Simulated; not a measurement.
# MgI2 (layers cut from the bulk crystal): band gap by G0W0 on PBE

How far does one-shot GW move the PBE gap of MgI2 (layers cut from the bulk crystal)?

Main program and level: unnamed code; PBE, then G0W0 on it, plane waves, PAW.

### 1. Starting point

The cell holds 3 atoms: 2 I and 1 Mg. Cell: a = 4.140 Å, b = 4.140 Å, c = 34.100 Å, α = 90.0°, β = 90.0°, γ = 120.0°. It derives from MgI2. Vacuum lies along c.

Structure file:

```cif
data_structure
_symmetry_space_group_name_H-M 'P 1'
_symmetry_Int_Tables_number 1
_cell_length_a 4.1400
_cell_length_b 4.1400
_cell_length_c 34.1000
_cell_angle_alpha 90.000
_cell_angle_beta 90.000
_cell_angle_gamma 120.000
_cell_volume 506.16
loop_
_atom_site_label
_atom_site_type_symbol
_atom_site_fract_x
_atom_site_fract_y
_atom_site_fract_z
_atom_site_occupancy
I1 I 0.66667 0.33333 0.44956 1
Mg2 Mg 0.00000 0.00000 0.50000 1
I3 I 0.33333 0.66667 0.55044 1
```

The start is a generated structure, not a measured one. At the settings of the band run the largest force is still 0.09 eV/Å. Spin-orbit coupling is left out unless a step names it. The Coulomb interaction is cut off across the vacuum.

### 2. Relaxing the structure

The structure is relaxed first.

This step: DFT, PBE-D3(BJ), plane waves, PAW; PAW set soft_1.

Input file input.yaml:

```yaml
crystal:
  lattice:
    - [4.14, 0.0, 0.0]
    - [-2.07, 3.5853451717, 0.0]
    - [0.0, 0.0, 34.1]
  atoms:
    - { symbol: I, position: [0.66666667, 0.33333333, 0.4495601141] }
    - { symbol: Mg, position: [0.0, 0.0, 0.5] }
    - { symbol: I, position: [0.33333333, 0.66666667, 0.5504398859] }
  periodic: [true, true, false]
kpoints:
  mp_grid: { grid: [6, 6, 1] }
hamiltonian:
  xc: pbe
  dispersion: d3bj
  pseudopotentials: { kind: paw, paw: { folder: soft_1 } }
scf:
  occupations: { method: fermi_dirac, width: 0.02 }
relax:
  f_tol: 0.01
  max_steps: 100
  cell: {}
```

Run with:

```bash
> dft run input.yaml --threads 3 --pin off --max-ram 92160MiB --backend cuda --events-out ev --progress --plain --runs-dir out --devices 1 --max-vram 13GiB
```

Numbers of over 12 decimals in the logs are rounded to 6 here.

The log of the run:

```text
GPUs: using 1 of 1 available (devices: 1).
Engine: dft, x86_64-unknown-linux-gnu
Pseudopotentials: kind: paw
Pseudopotential: I, paw, valence charge 17, recommended cutoff 420 eV (normal), soft_1/I.paw
Pseudopotential: Mg, paw, valence charge 10, recommended cutoff 420 eV (normal), soft_1/Mg.paw
Functional definition: PBE
  parameter kappa = 0.804
  parameter beta = 0.066725
  exchange = pbe_x(kappa = kappa, mu = beta*pi^2/3)
  correlation = pbe_c(beta = beta)
device memory: the entry about to start is reckoned to put 3.7 GiB on a device that reports 41.6 GiB free (of which the cap on the GPU budget leaves the run 13.0 GiB)
GPU FFT provider: cuFFT
GPU libraries: cuBLAS 13.8.2, cuFFT 12.4.0, cuSOLVER 12.3.4
Crystal: 3 atoms, lattice volume = 506.158 Å³
Basis set: ecut = 420 eV, 9773 PW (Γ), exchange–correlation on 60×60×480 points (8 copies of the dense FFT grid, shifted against one another)
Bands: 27, of which v1, the nominal top of the filled ones, is band 22 counted from 1 (21 counted from 0)
Symmetry: 12 space group operations
Space group: P-3m1 (ITA 164), of the structure as read, at distance tolerance 8.0e-5 Å
k-points: 7 of 36
Non-local potential: I, projectors of the file, l = 0: 2, l = 1: 2, l = 2: 2, l = 3: 1
Non-local potential: Mg, projectors of the file, l = 0: 3, l = 1: 2, l = 2: 1
PAW form: soft (Blöchl's): semilocal exchange-correlation on the pseudo side does not see the compensation charge
PAW one-centre angular grid: I, 590 points (default); XC on 64 Gauss nodes
PAW one-centre angular grid: Mg, 110 points (default); XC on 64 Gauss nodes
Initial density: superposition of atomic densities (neutral atoms: chi_scale 0, normalization atom)
Initial wavefunctions: pseudopotential atomic-orbital guess
GPU buffer pool allocated for 216000 grid points (all kernels)
GPU transforms: local potential and band sums: pruned to the plane-wave sphere, on 27×27×225
Functional: x = pbe(κ = 0.804, μ = 0.219515), c = pbe(β = 0.066725)
iter 1 solved again at ethr=1.38e-3 eV; its pass at ethr=3.10e-3 eV (dr2=6.08e-1 eV) is discarded
SCF iter   1: F=—  HF=-16953.852068 eV  |F-HF|=—  |Δ(HF+E_count)|=         —  Δρ=7.53e-3  dr2=5.85e-1  ethr=1.38e-3  ⟨swp⟩=1.7  Hψ=1889  notcnv=0
preconditioner: auto → Resta (q_TF=auto, 1.816 Å⁻¹)  ε∞=1.4  [insulator: Δε(μ)=3.932 eV  Ē_g=10.178 eV  σ=0.020 eV  W_gap=1.00  n_scr=48 (ndim 8)  ℏωp=6.6 eV  f_vac=0.778  D(μ)=0.00/eV (n_scr^D=0)  ε∞_Penn≈1.4  vacuum switching on, ρ_ref=7.5e-3 e/Å³]
SCF iter   2: F=—  HF=-16953.713589 eV  |F-HF|=—  |Δ(HF+E_count)|=   1.38e-1  Δρ=3.55e-3  dr2=8.03e-2  ethr=1.33e-3  ⟨swp⟩=4.0  Hψ=331  notcnv=0  defer=1
SCF iter   3: F=—  HF=-16953.711204 eV  |F-HF|=—  |Δ(HF+E_count)|=   2.39e-3  Δρ=1.53e-3  dr2=2.69e-2  ethr=1.83e-4  ⟨swp⟩=5.1  Hψ=482  notcnv=0  defer=1
SCF iter   4: F=—  HF=-16953.707503 eV  |F-HF|=—  |Δ(HF+E_count)|=   3.70e-3  Δρ=5.37e-4  dr2=1.44e-3  ethr=6.12e-5  ⟨swp⟩=5.1  Hψ=455  notcnv=0  defer=2
SCF iter   5: F=—  HF=-16953.707690 eV  |F-HF|=—  |Δ(HF+E_count)|=   1.87e-4  Δρ=1.21e-4  dr2=3.83e-5  ethr=3.28e-6  ⟨swp⟩=2.7  Hψ=309  notcnv=0  defer=4
SCF iter   6: F=—  HF=-16953.707911 eV  |F-HF|=—  |Δ(HF+E_count)|=   2.21e-4  Δρ=1.61e-5  dr2=3.75e-6  ethr=8.70e-8  ⟨swp⟩=3.1  Hψ=312  notcnv=0  defer=4
SCF iter   7: F=-16953.707911 eV  HF=-16953.707911 eV  |F-HF|=2.45e-8  |Δ(HF+E_count)|=   3.51e-7  Δρ=2.38e-6  dr2=2.88e-8  ethr=2.27e-10  ⟨swp⟩=5.7  Hψ=1058  notcnv=0
SCF 1 converged in 7 iterations: F = -16953.707911 eV  dr2 = 2.88e-8
  greatest PAW one-centre occupation: 1.000 electrons in one spin orbital (limit 2), on the Mg atom at site 1 (counted from 0), in its partial waves of l = 0
relax step   1: F+E_penalty+E_count = -16953.70791059 eV  Δ(F+E_penalty+E_count) = +0.000e0 eV  max|allowed force component| = 2.016e-1 eV/Å  Δτ_max = 0.0000 Å  P = -0.371 N/m  Ω = 506.158 Å³  fix = [c, alpha, beta]  reactions: c -0.000 N/m  (7 SCF iters, dr2 threshold 1.00e-7 eV, accepted)
[...]
relax step   2: F+E_penalty+E_count = -16953.71204826 eV  Δ(F+E_penalty+E_count) = -4.138e-3 eV  max|allowed force component| = 1.408e-1 eV/Å  Δτ_max = 0.0710 Å  P = +0.067 N/m  Ω = 508.172 Å³  energy of the carried Pulay correction = -2.546e-5 eV  fix = [c, alpha, beta]  reactions: c +0.000 N/m  (6 SCF iters, dr2 threshold 3.00e-7 eV, accepted)
[...]
relax step   3: F+E_penalty+E_count = -16953.71626623 eV  Δ(F+E_penalty+E_count) = -4.218e-3 eV  max|allowed force component| = 6.251e-3 eV/Å  Δτ_max = 0.0311 Å  P = -0.086 N/m  Ω = 506.245 Å³  energy of the carried Pulay correction = -1.112e-6 eV  fix = [c, alpha, beta]  reactions: c -0.000 N/m  (5 SCF iters, dr2 threshold 3.00e-7 eV, accepted)
[...]
relax step   4: F+E_penalty+E_count = -16953.71636710 eV  Δ(F+E_penalty+E_count) = -1.009e-4 eV  max|allowed force component| = 3.110e-3 eV/Å  Δτ_max = 0.0004 Å  P = -0.051 N/m  Ω = 505.485 Å³  energy of the carried Pulay correction = +8.520e-6 eV  fix = [c, alpha, beta]  reactions: c -0.000 N/m  (4 SCF iters, dr2 threshold 1.02e-8 eV, accepted)
[...]
relax step   5: F+E_penalty+E_count = -16953.71642863 eV  Δ(F+E_penalty+E_count) = -6.152e-5 eV  max|allowed force component| = 8.491e-5 eV/Å  Δτ_max = 0.0007 Å  P = -0.006 N/m  Ω = 504.503 Å³  energy of the carried Pulay correction = +2.098e-5 eV  fix = [c, alpha, beta]  reactions: c -0.000 N/m  (5 SCF iters, dr2 threshold 3.56e-9 eV, accepted)
[...]
relax step   6: F+E_penalty+E_count = -16953.71641239 eV  Δ(F+E_penalty+E_count) = +1.624e-5 eV  max|allowed force component| = 8.804e-5 eV/Å  Δτ_max = 0.0000 Å  P = -0.006 N/m  Ω = 504.503 Å³  fix = [c, alpha, beta]  reactions: c -0.000 N/m  stress off target by 6.09e-3 N/m on what of the cell is left free  SCF on the basis re-selected at this cell (its energy is not comparable with the rows above)  (5 SCF iters)
basis re-selected at this cell: Δ(F+E_penalty+E_count) = +1.624e-5 eV, ΔP = +0.000 N/m vs the last step (what re-selecting the basis moved, of the pressure what is left beyond the Pulay correction that the steps carried, after the strain that the cell walked since its last selection, with what the two solves' SCF thresholds leave and, on support functions, any second-order correction that the steps lacked; it is no m [...]
SCF converged after 5 iterations
Free energy (F): -16953.716412 eV
Harris-Foulkes:  -16953.716412 eV  (|F-HF|=1.46e-11)
Internal energy: -16953.716412 eV  (E = F + TS)
E sigma→0 (E₀):  -16953.716412 eV
Fermi energy:    -4.528842 eV
--- Per-component energies (eV) ---
  E_band       = -1615.873812
  E_kinetic    = 389.189294
  E_local      = -85593.001622  (includes V_loc(G=0)·N_el)
  E_nonlocal   = 426.902087
  E_hartree    = 42061.197140
  E_xc         = -242.531372
  E_vxc        = -256.553703  (∫ρ·V_xc dr)
  E_paw        = -9870.598573  (= ΣΔE_a)
  E_vpaw       = -704.798914  (= ΣTr[D̂ρ^β])
  E_aug_tail   = -0.005134  (compensation charges beyond the density's cutoff)
  E_ewald      = 35875.836259
  E_disp       = -0.704491  (pairwise vdW)
  E_smearing   = -0.000000  (= −TS)
  E_closure    = -0.000000  (closes the sum)
  Σ components = -16953.716412   (vs F -16953.716412, Δ=0.00e0)
--- Forces (eV/Å), atoms counted from 1 ---
  atom   1  I      0.00000000    -0.00000000    -0.00008804
  atom   2  Mg     0.00000000     0.00000000     0.00000000
  atom   3  I      0.00000000     0.00000000     0.00008804
  max |Σ_I F_I| component: 2.71e-20 eV/Å
--- 2D stress c σ (N/m, compression-positive) ---
       -0.006091       0.000000      -0.000000
        0.000000      -0.006091      -0.000000
       -0.000000      -0.000000      -0.000000
  P = ½ c Tr σ = -0.0061 N/m
--- Band table (eV; the first three rows and the last of 7) ---
  k-point 0: bands = [... 18 lower, -6.6170, -6.6170, -6.3451, -6.3451, -2.2596, -1.3988 (-1.3988°), -0.3945 (-0.3962°), -0.3206, ... 1 higher]
  k-point 1: bands = [... 18 lower, -7.1519, -6.9378, -6.9119, -6.4374, -1.6069 (-1.6069°), -0.8622 (-0.8622°), -0.2744 (-0.2748°), -0.1594, ... 1 higher]
  k-point 2: bands = [... 18 lower, -7.9055, -7.3405, -6.9739, -6.6908, -2.2523, -0.8735, -0.3705 (-0.3705°), 0.5234, ... 1 higher]
  k-point 6: bands = [... 18 lower, -8.8179, -8.3295, -7.1620, -7.1620, -1.9238, 0.0584, 0.0584, 1.6950, ... 1 higher]
  ° read free of the cell's end (the report's vacuum.weakly_bound_levels)
--- Relaxed structure (5 steps of the walk, 5 accepted, 1 SCFs on fresh bases) ---
  F+E_penalty+E_count = -16953.71641239 eV   max|allowed force component| = 8.804e-5 eV/Å   (the final SCF, on the basis selected at the relaxed cell)
  cell:  # Å, volume = 504.5033 Å³
    - [4.133229, 0.0, 0]
    - [-2.066615, 3.579482, 0]
    - [0, 0, 34.1]
  atoms:
    - { symbol: I, position: [0.666667, 0.333333, 0.450696] }
    - { symbol: Mg, position: [0, 0, 0.5] }
    - { symbol: I, position: [0.333333, 0.666667, 0.549304] }
```

It took 20 s on 1 × NVIDIA H100 80GB HBM3 (shared by 6 runs) with 3 threads of AMD EPYC 7R13 (Zen 3), shared host; peak memory 1 GiB.

Step by step:

| step | energy less that of the first step (eV) | largest force component (eV/Å) | volume (Å³) |
| --- | --- | --- | --- |
| 1 | 0.0000 | 0.2016 | 506.16 |
| 2 | -0.0041 | 0.1408 | 508.17 |
| 3 | -0.0084 | 0.0063 | 506.25 |
| 4 | -0.0085 | 0.0031 | 505.49 |
| 5 | -0.0085 | 0.0001 | 504.50 |
| 6* | -0.0085 | 0.0001 | 504.50 |

Relaxation steps marked * repeat the geometry before them on a plane-wave basis chosen anew for their cell, so energy and pressure can jump there.

The run keeps the 12 symmetry operations that it works with, so distortions that break them were not tested.

| cell as run | before | after | change |
| --- | --- | --- | --- |
| a (Å) | 4.140 | 4.133 | -0.2 % |
| b (Å) | 4.140 | 4.133 | -0.2 % |

The atoms that moved most (Å, along periodic axes as changes of fractional coordinates times the final cell, across vacuum about the mean position):

| atom | dx | dy | dz | length |
| --- | --- | --- | --- | --- |
| I1 | 0.000 | 0.000 | 0.039 | 0.039 |
| I3 | 0.000 | 0.000 | -0.039 | 0.039 |

The relaxed structure:

```xyz
3
Lattice="4.1332 0.0000 0.0000 -2.0666 3.5795 0.0000 0.0000 0.0000 34.1000" Properties=species:S:1:pos:R:3
I     2.0666    1.1932   15.3687
Mg    0.0000    0.0000   17.0500
I     0.0000    2.3863   18.7313
```

The program's warnings for this run: band table not solved further.

### 3. The PBE band structure

Levels along a band path and on the mesh show where this functional puts the band edges.

This step: DFT, PBE, plane waves, PAW; PAW set soft_1.

The cell differs from the one that the last finished run ended in (c 34.100 → 29.900 Å).

Input file input.yaml:

```yaml
crystal:
  lattice:
    - [4.1332292702, 0.0, 0.0]
    - [-2.0666146351, 3.5794815476, 0.0]
    - [0.0, 0.0, 29.9]
  atoms:
    - { symbol: I, position: [0.6666666667, 0.3333333333, 0.4437708976] }
    - { symbol: Mg, position: [0.0, 0.0, 0.5] }
    - { symbol: I, position: [0.3333333333, 0.6666666667, 0.5562291024] }
  periodic: [true, true, false]
kpoints:
  mp_grid: { grid: [6, 6, 1] }
  band_path:
    path:
      - [0, 0, 0]
      - [0.5, 0, 0]
      - [0.3333333333333, 0.3333333333333, 0]
      - [0, 0, 0]
    npoints: 10
hamiltonian:
  xc: pbe
  pseudopotentials: { kind: paw, paw: { folder: soft_1 } }
scf:
  occupations: { method: fermi_dirac, width: 0.02 }
  n_extra_bands: 5
output:
  eigenvalues: true
  forces: true
  stress: true
  write_density: true
  write_potential: true
  elf: true
  volumetric_format: npy
```

The log of the run:

```text
[...]
GPUs: using 1 of 1 available (devices: 1).
[...]
GPU FFT provider: cuFFT
GPU libraries: cuBLAS 13.8.2, cuFFT 12.4.0, cuSOLVER 12.3.4
Crystal: 3 atoms, lattice volume = 442.365 Å³
Basis set: ecut = 420 eV, 8547 PW (Γ), exchange–correlation on 60×60×400 points (8 copies of the dense FFT grid, shifted against one another)
Bands: 27, of which v1, the nominal top of the filled ones, is band 22 counted from 1 (21 counted from 0)
Symmetry: 12 space group operations
[...]
k-points: 7 of 36
[...]
GPU buffer pool allocated for 180000 grid points (all kernels)
[...]
SCF iter   7: F=-16953.011920 eV  HF=-16953.011920 eV  |F-HF|=3.15e-8  |Δ(HF+E_count)|=   2.07e-7  Δρ=2.65e-6  dr2=2.94e-8  ethr=2.27e-10  ⟨swp⟩=19.4  Hψ=2263  notcnv=0
SCF 1 converged in 7 iterations: F = -16953.011920 eV  dr2 = 2.94e-8
  Residual-converged pass: ⟨swp⟩=1.1  Hψ=218  notcnv=0  max |occ|·‖R‖ = 7.0e-9 eV (tolerance 1.0e-8 eV)  dr2=2.94e-8  dr2_onsite=6.22e-9  max |Δocc| = 0.0e0
[...]
NSCF: frozen V_eff on 31 k-points
SCF converged after 7 iterations
Free energy (F): -16953.011920 eV
[...]
Internal energy: -16953.011920 eV  (E = F + TS)
E sigma→0 (E₀):  -16953.011920 eV
Fermi energy:    -4.528779 eV
[...]
--- Forces (eV/Å), atoms counted from 1 ---
  atom   1  I      0.00000000    -0.00000000    -0.08538936
  atom   2  Mg     0.00000000     0.00000000     0.00000000
  atom   3  I      0.00000000     0.00000000     0.08538936
  max |Σ_I F_I| component: 9.25e-18 eV/Å
--- 2D stress c σ (N/m, compression-positive) ---
        0.832502       0.000000       0.000000
        0.000000       0.832502       0.000000
        0.000000       0.000000       0.000000
  P = ½ c Tr σ = 0.8325 N/m
--- Band table (eV; the first three rows and the last of 7) ---
  k-point 0: bands = [... 18 lower, -6.6169, -6.6169, -6.3450, -6.3450, -2.2596, -1.3988 (-1.3988°), -0.3890 (-0.3957°), -0.3141, ... 1 higher]
  k-point 1: bands = [... 18 lower, -7.1518, -6.9377, -6.9118, -6.4373, -1.6068 (-1.6068°), -0.8621 (-0.8622°), -0.2725 (-0.2746°), -0.1582, ... 1 higher]
  k-point 2: bands = [... 18 lower, -7.9055, -7.3404, -6.9738, -6.6907, -2.2523, -0.8735, -0.3704 (-0.3704°), 0.5238, ... 1 higher]
  k-point 6: bands = [... 18 lower, -8.8179, -8.3294, -7.1619, -7.1619, -1.9237, 0.0585, 0.0585, 1.6951, ... 1 higher]
  ° read free of the cell's end (the report's vacuum.weakly_bound_levels)
```

It took 7 s on 1 × NVIDIA H100 80GB HBM3 (shared by 6 runs) with 3 threads; peak memory 1.1 GiB; 11 s of CPU time.

Numbers from this step:

| Item | Value |
| --- | --- |
| filled bands | 22 |
| gap | 3.640 eV |
| valence top at | Γ |
| conduction bottom at | M |
| least direct gap | 4.085 eV |
| cell height | 29.9 Å |
| thickness between outer atoms | 3.363 Å |
| ionisation potential (top face) | 6.345 eV |
| electron affinity (top face) | 2.705 eV |

Over mesh and path the gap is 3.640 eV, from k = Γ to k = (0.500, 0.000, 0.000). The least direct gap found is 4.085 eV, at k = Γ.

Electronic bands along the path, in eV, zero at the top of the highest nominally filled band:

| point | band 19 | band 20 | band 21 | band 22 | band 23 | band 24 | band 25 | band 26 |
| --- | --- | --- | --- | --- | --- | --- | --- | --- |
| Γ | -0.27 | -0.27 | 0.00 | 0.00 | 4.09 | 4.95 | 5.96 | 6.03 |
| halfway | -1.32 | -0.80 | -0.60 | -0.22 | 4.54 | 5.51 | 6.08 | 6.68 |
| M | -1.43 | -1.17 | -0.76 | -0.47 | 3.64 | 5.46 | 5.62 | 6.53 |
| halfway | -1.85 | -1.52 | -0.85 | -0.70 | 4.19 | 6.21 | 6.24 | 6.75 |
| K | -2.47 | -1.98 | -0.82 | -0.82 | 4.42 | 6.40 | 6.40 | 8.04 |
| halfway | -1.69 | -0.82 | -0.76 | -0.46 | 4.83 | 5.96 | 6.11 | 6.78 |
| Γ | -0.27 | -0.27 | 0.00 | 0.00 | 4.09 | 4.95 | 5.96 | 6.03 |

Valence density in the ca plane at fractional y = 0.000, with atoms of Mg within 0.2 Å of it. It is the smooth field of the valence electrons, not physical close to the nuclei.

Ten steps, logarithmic in the rise over the least value, from '0' (0 e/Å³) to '9' (21 e/Å³), each cell a mean:
```
00000000000000000000000588500000000000000000
00000000000000000000000134100000000000000000
00000000000000000000111000011100000000000000
00000000000000000011111000011111000000000000
00000000000000000011211100011211000000000000
00000000000000000011211100111211000000000000
00000000000000000011111000011111000000000000
00000000000000000001111000011110000000000000
00000000000000000000000111100000000000000000
00000000000000000000000367300000000000000000
00000000000000000000001699610000000000000000
```
Columns run along c (16.0 Å, from fractional 0.20 to 0.74 of the cell), rows up along a (4.1 Å). Atoms in or near the plane, at fractional coordinates: Mg at (0.50, 0.00).

Electrostatic potential energy in the ca plane at fractional y = 0.000, with atoms of Mg within 0.2 Å of it. With pseudopotentials it is smooth inside the atoms' cores, unlike the true potential.

Ten even steps from '0' (-20 eV) to '9' (0 eV), each cell a mean:
```
99999999999999999999873000037899999999999999
99999999999999999999875200257899999999999999
99999999999999999998887644578889999999999999
99999999999999999987777777777778999999999999
99999999999999999876667888876567899999999999
99999999999999999876567888876567899999999999
99999999999999999987677888877678999999999999
99999999999999999988877766777888999999999999
99999999999999999999876421467899999999999999
99999999999999999999874000047899999999999999
99999999999999999999862000026899999999999999
```
Columns run along c (16.0 Å, from fractional 0.20 to 0.74 of the cell; values clipped at the 3rd and 97th percentile), rows up along a (4.1 Å). Atoms in or near the plane, at fractional coordinates: Mg at (0.50, 0.00).

(Continued in part 2 of 2.)

[Paths, hosts, dates, memory and timing lines, banners, echoed tables and standing remarks are left out of the program output.]

[Logs are printed without paths, hosts, clocks, repeated set-up lines and the standing remarks that a program may print on its own settings, such as how far it seeks lower states.]

[Runs of the session that timed out or met a known fault of the program may be left out.]

[Cells called generated may have been cut or substituted from an entry of the Crystallography Open Database or the Materials Project.]

[Hosts, paths, dates, database ids (printed as entryN), source tags and the programs' standing remarks are cut or masked in the printed files.]
